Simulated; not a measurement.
# A ladder of settings on generalised stacking fault on (110) of BePd (80 atoms), part 2 of 2

Aim: see how far forces, energy and pressure of generalised stacking fault on (110) of BePd (80 atoms) move when the settings change, and what each change costs. A setting counts as converged where the r.m.s. difference of forces stays under 1 % of the r.m.s. force.

Kohn-Sham DFT, PBE, PAW (set soft_2), plane waves.

The cell: 40 Be and 40 Pd. The cell is under 6 Å thick along one periodic direction. The host structure and its lattice constant were typed by rule, without a check against the phase diagram.

So far. Step 4 (Cutoff 350 eV): Forces differ from the reference by 0.77 meV/Å r.m.s., 0.14 % of their size, well within a tolerance of 1 %; the energy by +5.8 meV/atom and the pressure by -0.042 GPa.

### 5. Γ point alone

Γ alone is the cheapest sampling; it is sound only if the cell is large enough.

Contents of input.yaml:

```yaml
crystal:
  lattice:
    - [5.626, 0.0, 0.0]
    - [0.0, 7.95637, 0.0]
    - [1.4065, 0.0, 19.89091]
  atoms:
    [... the 80 atom lines of step 2 ...]
kpoints:
  mp_grid: { grid: [1, 1, 1] }
hamiltonian:
  xc: pbe
scf:
  occupations: { method: fermi_dirac, width: 0.1 }
output:
  forces: true
  stress: true
  populations: true
  dos:
    method: { smearing: { sigma: 0.15 } }
    de: 0.1
    projected: { site_lists: { Be: [Be], Pd: [Pd] } }
  eigenvalues: true
```

Command:

```
$ dft run input.yaml --threads 4 --pin off --max-ram 8192MiB --backend cpu --events-out ev --progress --plain --runs-dir out
```

Numbers of over 12 decimals in the logs are rounded to 6 here.

The program printed:

```text
[...]
Crystal: 80 atoms, lattice volume = 890.368 Å³
Basis set: ecut = 420 eV, 17385 PW (Γ), exchange–correlation on 80×108×270 points (8 copies of the dense FFT grid, shifted against one another)
Bands: 480, of which v1, the nominal top of the filled ones, is band 400 counted from 1 (399 counted from 0)
Symmetry: 1 space group operations
[...]
k-points: 1
[...]
SCF iter   1: F=—  HF=-282645.744391 eV  |F-HF|=—  |Δ(HF+E_count)|=         —  Δρ=1.73e-2  dr2=2.61e0  ethr=1.77e-3  ⟨swp⟩=4.0  Hψ=1730  notcnv=0  defer=16
[...]
SCF iter   9: F=-282645.084310 eV  HF=-282645.084310 eV  |F-HF|=4.60e-8  |Δ(HF+E_count)|=   6.82e-8  Δρ=1.53e-6  dr2=5.76e-8  ethr=1.25e-11  ⟨swp⟩=10.0  Hψ=2159  notcnv=0
SCF 1 converged in 9 iterations: F = -282645.084310 eV  dr2 = 5.76e-8
[...]
SCF converged after 9 iterations
Free energy (F): -282645.084310 eV
[...]
Internal energy: -282643.752646 eV  (E = F + TS)
E sigma→0 (E₀):  -282644.418478 eV
Entropy (-TS):   -1.331664 eV (-16.646 meV/atom)
Fermi energy:    16.612013 eV
[...]
--- Forces (eV/Å), atoms counted from 1 ---
  atom   1  Be    -0.02113996    -0.02620484    -2.25222317
  atom   2  Pd    -0.15057859     0.02574045     1.08023576
  atom   3  Be     0.01028061     0.09045145    -2.95534052
  atom   4  Pd    -0.13665797     0.00285755     0.53272876
  atom   5  Be     0.05711969    -0.14586976    -2.28814434
  atom   6  Pd    -0.10014147    -0.19325566     0.77781011
  atom   7  Be    -0.00747061    -0.05128417    -2.57106446
  atom   8  Pd    -0.13816256    -0.14993667     0.49415097
  atom   9  Be     0.02187095     0.05867683     2.43225322
  atom  10  Pd     0.05316568     0.00001328    -0.13166351
  atom  11  Be     0.00888798     0.11062193     2.29349026
  atom  12  Pd    -0.05312907    -0.08577039    -0.12167411
  atom  13  Be     0.00114178     0.00419975     0.36734061
  atom  14  Pd     0.03541029    -0.02315332     0.11140504
[...]
atom  79  Be    -0.15232804    -0.07731162    -0.24687320
  atom  80  Pd     0.27261093     0.05351272    -0.50628001
  max |Σ_I F_I| component: 3.31e-5 eV/Å
--- Stress (GPa, compression-positive) ---
       15.505816       0.009178      -0.379003
        0.009178       0.925312       0.040715
       -0.379004       0.040715       8.316214
  P = ⅓ Tr σ = 8.2491 GPa (82.491 kbar)
--- Band table (eV) ---
[...]
--- Löwdin populations: 80 sites ---
  site symbol       q [e]
     0     Be      1.2820
     1     Pd     17.6012
     2     Be      1.2810
[...]
79     Pd     17.5987
  spilling = 0.058144 (of n_electrons = 800.000000)
```

It took 7.3 s on 4 threads of Intel Xeon 6975P-C (Granite Rapids), shared host; peak memory 1.5 GiB.

Forces differ from the reference by 172 meV/Å r.m.s., 31 % of their size, far over a tolerance of 1 %; the energy by +268 meV/atom and the pressure by +3.0 GPa. The setting is coarser than the default on purpose.

### 6. Support functions low

With localised support functions most steps grow linearly with size, though the diagonalisation grows faster unless the density matrix is cut; this run measures error and cost at this size. The level low gives here a grid of 30×48×96 points and a radius of 3.51 Å.

This step: Kohn-Sham DFT, PBE, PAW (set soft_2), localised support functions (low).

input.yaml, the sections that differ from step 5:

```yaml
kpoints:
  mp_grid: { grid: [4, 3, 1] }
scf:
  occupations: { method: fermi_dirac, width: 0.1 }
  eigensolver: { kind: { support_functions: { accuracy: low } } }
  mixing: { beta: 0.4 }
  max_iter: 150
output:
  forces: true
  stress: true
# crystal, hamiltonian: as in step 5
```

The program printed:

```text
Warning: scf.eigensolver.kind.support_functions: disabling space-group detection — the functions' gradient is summed over unrotated k-points, so no spatial operation reduces the k-mesh or symmetrises the density; time reversal is kept, so that k and −k are solved as one point where they differ and the mesh holds both, and exact exchange and, on two spinor components, a DFT+U term hold to it where the run has them: [...]
settings of this run that can trade accuracy for cost: scf.eigensolver.kind.support_functions; scf.eigensolver.kind.support_functions.accuracy: low [...]
[...]
Crystal: 80 atoms, lattice volume = 890.368 Å³
Basis set: ecut = 420 eV, 17385 PW (Γ), exchange–correlation on 80×120×270 points (8 copies of the dense FFT grid, shifted against one another)
Bands: 480, of which v1, the nominal top of the filled ones, is band 400 counted from 1 (399 counted from 0)
Symmetry: 1 space group operations
k-points: 7 of 12 (time reversal used)
[...]
Eigensolver: Support functions (low, 30×48×96 points, laid for a spacing of at most 0.220337 Å, radius 3.505199 Å, 1 species' potentials softened for the grid, 2 wholly corrected for its errors in the mean over positions, 2 with the egg-box correction, energy correction by stochastic trace)
[...]
SCF iter   1: F=—  HF=-282753.148279 eV  |F-HF|=—  |Δ(HF+E_count)|=         —  Δρ=2.20e-1  dr2=5.80e2  ethr=1.00e-1
[...]
SCF iter  13: F=—  HF=-282666.488877 eV  |F-HF|=—  |Δ(HF+E_count)|=   1.11e-2  Δρ=6.40e-6  dr2=4.15e-7  ethr=1.84e-10  κ⁻¹=7.0e-7(r=7)
SCF iter  14: F=-282666.498148 eV  HF=-282666.498148 eV  |F-HF|=1.26e-7  |Δ(HF+E_count)|=   9.27e-3  Δρ=4.70e-6  dr2=2.17e-7  ethr=5.19e-11
SCF 1 converged in 14 iterations: F = -282666.614650 eV  dr2 = 2.17e-7
[...]
SCF converged after 14 iterations
Stability not checked: this state was not tested for a lower state beside it, because the mixer in use, unlike msr1, does not test its closes by its own steps (another_mixer; see scf.mixing.algorithm and scf.lower_state_search)
Free energy (F): -282666.614650 eV
[...]
Internal energy: -282665.584297 eV  (E = F + TS)
E sigma→0 (E₀):  -282666.099474 eV
Entropy (-TS):   -1.030353 eV (-12.879 meV/atom)
Fermi energy:    16.867615 eV
[...]
Σ components = -282666.614650   (vs F -282666.614650, Δ=0.00e0)
--- Forces (eV/Å), atoms counted from 1 ---
  atom   1  Be    -0.01730652    -0.03151511    -2.40585735
  atom   2  Pd    -0.03138850     0.00713036     1.97564230
  atom   3  Be     0.01161886     0.09318048    -3.09336179
  atom   4  Pd    -0.03372197     0.01634909     1.30328292
[...]
atom  80  Pd     0.14417977     0.08019713    -1.23676439
  max |Σ_I F_I| component: 9.48e-3 eV/Å
--- Stress (GPa, compression-positive) ---
        3.771208       0.003457      -0.221860
        0.003457       2.851841       0.033056
       -0.221859       0.033056       9.284775
  P = ⅓ Tr σ = 5.3026 GPa (53.026 kbar)
--- Band table (eV; the first three rows and the last of 7) ---
[...]
guard bands above this table: 59 of the run's 480 bands (output.publish_guard_bands: true publishes all)
[...]
```

The job ended after 2.2 min (4 threads; peak memory 2.9 GiB).

The program notes that the band table was not solved further than the SCF left it and it switched symmetry off.

Keys that differ from the reference: support_functions.accuracy = "low", scf.max_iter = 150 and scf.mixing.beta = 0.4.

Forces differ from the reference by 0.62 meV/Å r.m.s., 0.11 % of their size, well within a tolerance of 1 %; the energy by -1.6 meV/atom and the pressure by +0.025 GPa. It took 2.2 min and 14 cycles; the reference's time can't be set against it, since the two runs asked for unlike analyses.

### 7. Support functions medium

The level medium is asked for. Here it resolves to the same grid and radius as in the run with support functions low, so the basis is not new.

This step: Kohn-Sham DFT, PBE, PAW (set soft_2), localised support functions (medium).

input.yaml, the sections that differ from step 6:

```yaml
scf:
  occupations: { method: fermi_dirac, width: 0.1 }
  eigensolver: { kind: { support_functions: { accuracy: medium } } }
  mixing: { beta: 0.4 }
  max_iter: 150
# crystal, kpoints, hamiltonian, output: as in step 6
```

The program printed:

```text
[...]
Crystal: 80 atoms, lattice volume = 890.368 Å³
Basis set: ecut = 420 eV, 17385 PW (Γ), exchange–correlation on 80×120×270 points (8 copies of the dense FFT grid, shifted against one another)
Bands: 480, of which v1, the nominal top of the filled ones, is band 400 counted from 1 (399 counted from 0)
Symmetry: 1 space group operations
k-points: 7 of 12 (time reversal used)
[...]
Eigensolver: Support functions (medium, 30×48×96 points, laid for a spacing of at most 0.220337 Å, radius 3.505199 Å, 1 species' potentials softened for the grid, 2 wholly corrected for its errors in the mean over positions, 2 with the egg-box correction, energy correction by stochastic trace)
[...]
SCF iter   1: F=—  HF=-282753.148279 eV  |F-HF|=—  |Δ(HF+E_count)|=         —  Δρ=2.20e-1  dr2=5.80e2  ethr=1.00e-1
[...]
SCF iter  13: F=—  HF=-282666.488877 eV  |F-HF|=—  |Δ(HF+E_count)|=   1.11e-2  Δρ=6.40e-6  dr2=4.15e-7  ethr=1.84e-10  κ⁻¹=7.0e-7(r=7)
SCF iter  14: F=-282666.498148 eV  HF=-282666.498148 eV  |F-HF|=1.26e-7  |Δ(HF+E_count)|=   9.27e-3  Δρ=4.70e-6  dr2=2.17e-7  ethr=5.19e-11
SCF 1 converged in 14 iterations: F = -282666.614650 eV  dr2 = 2.17e-7
[...]
SCF converged after 14 iterations
[...]
Free energy (F): -282666.614650 eV
[...]
Internal energy: -282665.584297 eV  (E = F + TS)
E sigma→0 (E₀):  -282666.099474 eV
Entropy (-TS):   -1.030353 eV (-12.879 meV/atom)
Fermi energy:    16.867615 eV
[...]
Σ components = -282666.614650   (vs F -282666.614650, Δ=0.00e0)
--- Forces (eV/Å), atoms counted from 1 ---
  atom   1  Be    -0.01730652    -0.03151511    -2.40585735
  atom   2  Pd    -0.03138850     0.00713036     1.97564230
  atom   3  Be     0.01161886     0.09318048    -3.09336179
  atom   4  Pd    -0.03372197     0.01634909     1.30328292
[...]
atom  80  Pd     0.14417977     0.08019713    -1.23676439
  max |Σ_I F_I| component: 9.48e-3 eV/Å
--- Stress (GPa, compression-positive) ---
        3.771208       0.003457      -0.221860
        0.003457       2.851841       0.033056
       -0.221859       0.033056       9.284775
  P = ⅓ Tr σ = 5.3026 GPa (53.026 kbar)
--- Band table (eV; the first three rows and the last of 7) ---
[...]
```

The job ended after 2.2 min (4 threads; peak memory 2.9 GiB; 8.5 min of CPU time).

Keys that differ from the reference: support_functions.accuracy = "medium", scf.max_iter = 150 and scf.mixing.beta = 0.4.

Forces differ from the reference by 0.62 meV/Å r.m.s., 0.11 % of their size, well within a tolerance of 1 %; the energy by -1.6 meV/atom and the pressure by +0.025 GPa. It took 2.2 min and 14 cycles; the reference's time can't be set against it, since the two runs asked for unlike analyses.

### 8. What each setting buys

Each row is set against the plane-wave reference (Kohn-Sham DFT, PBE, PAW (set soft_2), plane waves; r.m.s. force component 0.554 eV/Å). Energies are set beside the reference only for runs with its functional, potentials and electron count. The program adds a Pulay correction for the finite basis to its stress, so pressure follows the cutoff otherwise than in a code without one. Times are for 4 threads of Intel Xeon 6975P-C (Granite Rapids), shared host. The reference's time includes the DOS, ELF and grids, which some other runs skip.

```csv
run,"Δ force, r.m.s. (meV/Å)",share of r.m.s. force (%),Δ energy (meV/atom),Δ pressure (GPa),cycles,time,host memory (GiB)
reference,-,-,-,-,8,90 s,4.9
cutoff 500 eV,0.208,0.0375,-1.20,-0.0167,8,1.8 min,4.5
cutoff 350 eV,0.769,0.139,5.80,-0.042,8,64 s,5.1
Γ point alone,172,31.0,268,2.97,9,7.3 s,1.5
support functions low,0.623,0.112,-1.62,0.025,14,2.2 min,2.9
support functions medium,0.623,0.112,-1.62,0.025,14,2.2 min,2.9
```

### 9. The reference in detail

With the settings judged, the reference run is read for its physics.

Neighbours are counted within 2.98 Å (Be-Be), 2.72 Å (Be-Pd), 3.16 Å (Pd-Pd), cutoffs set anew for this text.

Length of the force by element and coordination:

```csv
element,coordination,atoms,mean length of the force (eV/Å),spread,least,most
Be,all,40,0.587,1.01,0.0115,3.10
Be,11,8,2.60,0.215,2.41,3.10
Be,14,32,0.0838,0.0344,0.0115,0.169
Pd,all,40,0.417,0.548,0.0127,1.97
Pd,14,36,0.279,0.372,0.0127,1.43
Pd,15,4,1.66,0.221,1.35,1.97
```

Density of states as counts of states in windows of 1 eV (from the Fermi level), total and the larger projections:

```csv
from (eV),to (eV),total,Pd d,Be s
-14,-10,0.0,0.0,0.0
-10,-9,2.3,0.0,2.1
-9,-8,7.8,0.4,6.6
-8,-7,14.7,3.3,9.6
-7,-6,57.8,40.4,13.5
-6,-5,87.4,78.1,3.3
-5,-4,80.6,73.8,2.4
-4,-3,105.2,96.8,4.3
-3,-2,85.6,73.7,6.1
-2,-1,23.0,13.3,4.3
-1,0,16.6,4.6,2.0
0,1,25.9,5.3,1.2
1,2,19.2,2.3,0.9
2,3,17.6,1.2,0.6
3,4,14.8,0.8,1.3
4,5,9.0,0.3,0.8
```

The curve was stored every 0.10 eV, coarse against its broadening of 0.08 eV, so these counts are rough.

The stored curve holds about 481 of the 800 electrons; the rest, give or take the few that broadening carries across the Fermi level, lie in deeper levels below its range.

The levels nearest the highest filled one (over half full), pooled over k-points and spins:

```csv
level less the highest filled one (eV),occupation
-0.022,1.11
-0.0179,1.09
-0.012,1.06
-0.011,1.06
-0.0032,1.02
0,1.00
0.0014,0.996
0.0076,0.965
0.0113,0.946
0.0216,0.895
0.0219,0.894
0.0316,0.846
```

ELF in the ca plane at fractional y = 0.000, with atoms of Be and Pd within 0.2 Å of it. It is the smooth field of the valence electrons, not physical close to the nuclei.

Values, 8 rows by 16 columns, each cell a mean:
```
0.31 0.23 0.29 0.24 0.17 0.29 0.26 0.23 0.16 0.30 0.27 0.27 0.24 0.32 0.34 0.33
0.23 0.44 0.44 0.33 0.36 0.38 0.38 0.32 0.29 0.31 0.30 0.26 0.20 0.29 0.27 0.23
0.26 0.44 0.45 0.30 0.34 0.43 0.43 0.31 0.34 0.43 0.44 0.33 0.36 0.40 0.42 0.34
0.31 0.23 0.31 0.31 0.29 0.35 0.38 0.34 0.35 0.41 0.45 0.34 0.35 0.42 0.44 0.31
0.31 0.23 0.28 0.24 0.16 0.30 0.26 0.23 0.16 0.31 0.28 0.28 0.23 0.32 0.34 0.34
0.23 0.45 0.44 0.32 0.36 0.37 0.38 0.32 0.29 0.32 0.31 0.26 0.20 0.30 0.27 0.23
0.26 0.44 0.45 0.30 0.35 0.43 0.43 0.31 0.34 0.43 0.44 0.33 0.36 0.41 0.42 0.34
0.32 0.24 0.31 0.30 0.29 0.35 0.39 0.35 0.35 0.41 0.45 0.34 0.35 0.43 0.44 0.31
```
Columns run along c (16.0 Å, from fractional 0.00 to 0.80 of the cell), rows up along a (5.6 Å). Atoms in or near the plane, at fractional coordinates: Pd at (0.10, 0.23), Be at (0.00, 0.25), Pd at (0.10, 0.72), Be at (0.20, 0.95), Pd at (0.30, 0.17), Be at (0.20, 0.45), Pd at (0.30, 0.67), Be at (0.40, 0.90), Pd at (0.50, 0.13), Be at (0.40, 0.40), Pd at (0.50, 0.62), Be at (0.60, 0.85), Pd at (0.70, 0.08), Be at (0.60, 0.35) and more.

Electrostatic potential energy in the ca plane at fractional y = 0.000, with atoms of Be and Pd within 0.2 Å of it. With pseudopotentials it is smooth inside the atoms' cores, unlike the true potential.

Values in eV, 8 rows by 16 columns, each cell a mean:
```
 15  13  12  -4 -12  16  16  -5 -13  14  13   0  -4   7   2   8
-10 -16 -23  13  12  -4  -6   8   2   9   8  -1  -8  15  15  -5
 -3 -17 -30  15  17 -25 -35  15  17 -20 -29  14  14 -10 -16  10
 17  12   8   5   2   1  -6  11  11 -12 -24  14  16 -21 -34  15
 15  13  12  -3 -13  15  16  -4 -13  14  12   1  -4   7   1   9
-10 -18 -23  13  11  -3  -7   8   3   8   7  -1  -8  14  15  -5
 -4 -19 -28  15  17 -23 -35  15  17 -21 -30  14  14 -11 -15  10
 17  12   8   4   2   1  -7  12  11 -12 -23  15  16 -22 -34  15
```
Columns run along c (16.0 Å, from fractional 0.00 to 0.80 of the cell; values clipped at the 3rd and 97th percentile), rows up along a (5.6 Å). Atoms in or near the plane, at fractional coordinates: Pd at (0.10, 0.23), Be at (0.00, 0.25), Pd at (0.10, 0.72), Be at (0.20, 0.95), Pd at (0.30, 0.17), Be at (0.20, 0.45), Pd at (0.30, 0.67), Be at (0.40, 0.90), Pd at (0.50, 0.13), Be at (0.40, 0.40), Pd at (0.50, 0.62), Be at (0.60, 0.85), Pd at (0.70, 0.08), Be at (0.60, 0.35) and more.

Forces differ by site in this geometry: Be atoms with 11 neighbours bear 2.6 eV/Å on average, against 0.084 eV/Å for those with 14.

### 10. Local order

These statistics describe the geometry on which the runs were made.

Density 8.61 g/cm³, 11.13 Å³ an atom.

g(r), total and by pair (bins of 0.1 Å):

```csv
r (Å),total,Be-Be,Be-Pd,Pd-Pd
1.85,0.00,0.00,0.00,0.00
1.95,0.23,0.00,0.45,0.00
2.05,0.22,0.00,0.43,0.00
2.15,0.00,0.00,0.00,0.00
2.25,0.00,0.00,0.00,0.00
2.35,0.04,0.00,0.08,0.00
2.45,11.30,0.00,22.70,0.00
2.55,0.00,0.00,0.00,0.00
2.65,0.00,0.00,0.00,0.00
2.75,1.12,2.65,0.00,1.84
2.85,5.13,9.88,0.00,10.70
2.95,0.00,0.00,0.00,0.00
3.05,0.00,0.00,0.00,0.00
3.15,0.71,1.43,0.00,1.43
3.25,0.00,0.00,0.00,0.00
3.35,0.00,0.00,0.00,0.00
3.45,0.30,0.00,0.60,0.00
3.55,0.00,0.00,0.00,0.00
3.65,0.00,0.00,0.00,0.00
3.75,0.00,0.00,0.00,0.00
3.85,0.00,0.00,0.00,0.00
3.95,5.89,11.80,0.00,11.80
4.05,0.16,0.33,0.00,0.33
4.15,0.03,0.05,0.00,0.05
4.25,0.37,0.74,0.00,0.74
4.35,0.00,0.00,0.00,0.00
4.45,0.54,0.00,1.07,0.00
4.55,0.00,0.00,0.00,0.00
4.65,8.60,0.00,17.20,0.00
4.75,0.02,0.00,0.04,0.00
4.85,2.62,5.23,0.00,5.26
4.95,0.06,0.15,0.00,0.11
5.05,0.28,0.55,0.00,0.55
5.15,0.00,0.00,0.00,0.00
5.25,0.77,0.00,1.53,0.00
5.35,0.00,0.00,0.00,0.00
5.45,0.00,0.00,0.00,0.00
5.55,0.05,0.09,0.00,0.11
5.65,1.41,2.83,0.00,2.80
5.75,0.28,0.64,0.00,0.51
5.85,0.35,0.63,0.00,0.76
5.95,0.25,0.00,0.50,0.00
6.05,0.04,0.00,0.08,0.00
6.15,4.77,0.00,9.54,0.00
```

Bonds by pair of elements; cutoffs follow the first minimum of g(r), held within bounds set by covalent radii, and pairs that aren't listed don't count as bonded (cutoffs were set anew for this text, so counts can differ from the run's own analysis):

```csv
pair A-B,cutoff (Å),bonds,mean length (Å),spread (Å),shortest (Å),B about A,A about B
Be-Be,2.98,112,2.81,0.015,2.77,5.6,5.6
Be-Pd,2.72,312,2.42,0.072,1.95,7.8,7.8
Pd-Pd,3.16,126,2.85,0.104,2.78,6.3,6.3
```

How many atoms have how many bonded neighbours:

```csv
element,mean,11,14,15
Be,13.4,8,32,0
Pd,14.1,0,36,4
```

Bond length by coordination (bonds to H left out):

```csv
element,coordination,atoms,mean bond length (Å)
Be,11,8,2.53
Be,14,32,2.60
Pd,14,36,2.60
Pd,15,4,2.70
```

With the cutoffs above, 80 % of Be atoms have 14 and 90 % of Pd atoms have 14 bonded neighbours.

Local excerpt of 12 atoms (numbers count through the whole input) about Be17, which has 11 bonded neighbours where the commonest count for Be is 14; x, y, z are measured from there.

```csv
atom,x,y,z,distance (Å),bonds,Fx,Fy,Fz (eV/Å)
Be17,0.00,0.00,0.00,0.00,11,-0.03,-0.01,2.65
Pd78,0.00,0.00,-1.98,1.98,15,-0.10,-0.05,-1.65
Pd6,1.40,-1.98,-0.02,2.42,15,0.01,-0.15,1.66
Pd8,-1.41,-1.98,0.00,2.43,14,-0.02,-0.13,1.27
Pd4,-1.41,1.98,0.00,2.43,14,-0.03,0.02,1.30
Pd2,1.41,1.98,-0.02,2.43,15,-0.03,0.01,1.97
Pd20,-1.41,-0.01,1.99,2.44,14,0.02,0.02,0.09
Pd18,1.41,-0.01,1.99,2.44,14,-0.04,0.06,0.12
Be13,0.00,1.98,1.97,2.80,14,-0.01,0.00,0.06
Be19,2.81,-0.01,-0.01,2.81,11,-0.01,0.04,2.45
Be21,0.00,-1.99,1.98,2.81,14,0.00,-0.01,0.01
Be19,-2.82,-0.01,-0.01,2.82,11,-0.01,0.04,2.45
```

The column of bonds counts only the pairs Be-Be within 2.98 Å, Be-Pd within 2.72 Å, Pd-Pd within 3.16 Å; other neighbours, such as metal atoms beside each other in a compound, aren't counted, and periodic images can show an atom twice.

### 11. Outcome

```json
{"free energy per atom": "-3533.3311 eV/atom", "density": "8.611 g/cm³", "pressure": "5.278 GPa", "r.m.s. force component": "0.5542 eV/Å", "wall time of the 6 DFT runs": "8.9 min"}
```

Tightening the reference moves its forces by 0.037 % with a cutoff of 500 eV, within the tolerance. No finished run tests a denser k-mesh on its own, so convergence there is open, and in a cell without a clear gap sampling can be the largest error. Of the other numerical variants, support functions low (0.11 %), support functions medium (0.11 %) and cutoff 350 eV (0.14 %) stay within 1 % of the reference; Γ point alone (31 %) lies over 1 %. At 80 atoms the fastest of the runs at a preset level, support functions low, takes roughly 1.5 times the time of plane waves (whose run also made extra analyses, so the like-for-like ratio is larger), in 14 SCF cycles against 8. Differences between support functions and plane waves include what basis error the plane-wave run still has.

80 levels are partly filled, by over 2 % (on the run's k-points), as in a metal. Forces differ by site in this geometry: Be atoms with 11 neighbours bear 2.6 eV/Å on average, against 0.084 eV/Å for those with 14. With the cutoffs above, 80 % of Be atoms have 14 and 90 % of Pd atoms have 14 bonded neighbours.

What to keep in mind: The geometry was built by rule, was displaced at random and isn't relaxed at this level: its force components are 0.55 eV/Å r.m.s. The stress is far from hydrostatic: its diagonal is 3.7, 2.8, 9.3 GPa, compression counted positive. The pressure of 5.3 GPa belongs to a cell and atoms that aren't relaxed at this level.

[Logs are printed without paths, hosts, clocks, repeated set-up lines and the standing remarks that a program may print on its own settings, such as how far it seeks lower states.]

[Hosts, paths, dates, database ids (printed as entryN), source tags and the programs' standing remarks are cut or masked in the printed files.]
